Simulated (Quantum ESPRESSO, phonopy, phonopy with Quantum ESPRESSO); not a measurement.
```xyz
2
Lattice="0.000 2.895 2.895 2.895 0.000 2.895 2.895 2.895 0.000" Properties=species:S:1:pos:R:3 pbc="T T T" subject="CaSe (Fm-3m): a volume series of phonon spectra" method="DFT LDA, scalar-relativistic, plane waves, PseudoDojo norm-conserving pseudopotentials" program="Quantum ESPRESSO 7.5, phonopy with Quantum ESPRESSO 4.10.0 / 7.5 and phonopy 4.10.0" settings_of_one_run="cutoff 86 Ry, 6×6×6 k-mesh, fixed occupations, 2×2×2 supercell, supercell k mesh 3×3×3, displacement 0.02 Å" notes="The database entry behind the starting cell differs from later determinations by our own check (0.1 to 0.3 % short, probably kX units)." volume_expansion_coefficient_at_300_k="43.55 1e-6/K" isothermal_bulk_modulus_at_300_k="53.89 GPa" c_p_at_300_k="24.21 J/mol-atom/K" grueneisen_parameter_at_300_k="1.465" mean_mode_grueneisen_parameter_at_300_k="1.43"
Ca    0.000    0.000    0.000
Se    2.895    2.895    2.895
```

Wall times in the study that this comes from, which may hold more runs than are used here (LDA, CaSe, cutoff 86 Ry), on shared hosts:

| program | run | atoms | k-mesh | supercell | hardware | runs | wall time |
| --- | --- | --- | --- | --- | --- | --- | --- |
| Quantum ESPRESSO's pw.x | SCF | 2 | 6×6×6 | – | 4 MPI ranks of Intel Xeon 6975P-C (Granite Rapids) | 1 | 4 s |
| Quantum ESPRESSO's pw.x | cell relaxation | 2 | 8×8×8 | – | 4 MPI ranks of Intel Xeon 6975P-C (Granite Rapids) | 1 | 40 s |
| Quantum ESPRESSO's pw.x | SCF | 2 | 8×8×8 | – | 4 MPI ranks of Intel Xeon 6975P-C (Granite Rapids) | 6 | 7.4 to 8.7 s each |
| Quantum ESPRESSO's ph.x | phonons by linear response | 2 | 8×8×8 | – | 4 MPI ranks of Intel Xeon 6975P-C (Granite Rapids) | 6 | 2.4 to 2.6 min each |
| Quantum ESPRESSO's pw.x | SCF | 16 in the unit cell | 3×3×3 | 2×2×2 | 2 MPI ranks of Intel Xeon 6975P-C (Granite Rapids) | 7 | 7.3 to 8.2 min each |

Each time is that of one step. Some steps read the files of earlier runs, which need not all be listed here.

[Logs are printed without paths, hosts, clocks, repeated set-up lines and the standing remarks that a program may print on its own settings, such as how far it seeks lower states.]

[Hosts, paths, dates, database ids (printed as entryN), source tags and the programs' standing remarks are cut or masked in the printed files.]

[A step with changed settings may run another functional than the one named; its input shows which.]
